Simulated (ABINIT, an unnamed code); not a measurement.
Planning a run of ABINIT 10.8.3 on Rb3Sb (Fm-3m). The input:

```
acell 3*1.0 Angstrom
rprim 
  -0.000000000000 4.431586290100 4.431586290100
  4.431586290100 -0.000000000000 4.431586290100
  4.431586290100 4.431586290100 -0.000000000000
ntypat 2
znucl 37 51
natom 4
typat 1 1 1 2
xred 
  0.000000000000 -0.000000000000 0.000000000000
  0.750000000000 0.750000000000 0.750000000000
  0.250000000000 0.250000000000 0.250000000000
  0.500000000000 0.500000000000 0.500000000000
pp_dirpath "pseudos"
pseudos "Rb.upf, Sb.upf"
ecut 40
ngkpt 2 2 2
nshiftk 1
shiftk 0 0 0
kptopt 1
chksymbreak 0
istwfk *1
occopt 1
irdwfk 1
optdriver 4
nband 140
gwcalctyp 0
ecutsigx 40
symsigma 1
nkptgw 2
kptgw 
  0.5000000000 0.5000000000 0.0000000000
  0.0000000000 0.0000000000 0.0000000000
bdgw 
  24 27
  23 28
ecuteps 4.2
irdscr 1
ppmodel 2
indata_prefix "in"
outdata_prefix "out"
tmpdata_prefix "tmp"
```

```sh
OMP_NUM_THREADS=1 mpirun -n 4 abinit run.abi > log
```

**Question.** How long will it take on 4 MPI ranks of Intel Xeon Platinum 8259CL at 2.50GHz (Skylake/Cascade Lake), shared host, and how much memory?

It took 30 s; on shared hardware allow 15 s to 60 s. Peak host memory was 2.0 GiB.

[Paths, hosts, dates, memory and timing lines, banners, echoed tables and standing remarks are left out of the program output.]

[Logs are printed without paths, hosts, clocks, repeated set-up lines and the standing remarks that a program may print on its own settings, such as how far it seeks lower states.]

[Runs of the session that timed out or met a known fault of the program may be left out.]

[Hosts, paths, dates, database ids (printed as entryN), source tags and the programs' standing remarks are cut or masked in the printed files.]

[G0W0 gaps are taken among the corrected bands and points alone; a level outside them can change the order at an edge.]

[Where the unnamed code stands beside ABINIT at settings called matched, ABINIT's density can come from a denser mesh and the files from another edition; pairs whose starting gaps differed by over 0.03 eV were left out, so agreement reads better than it is.]
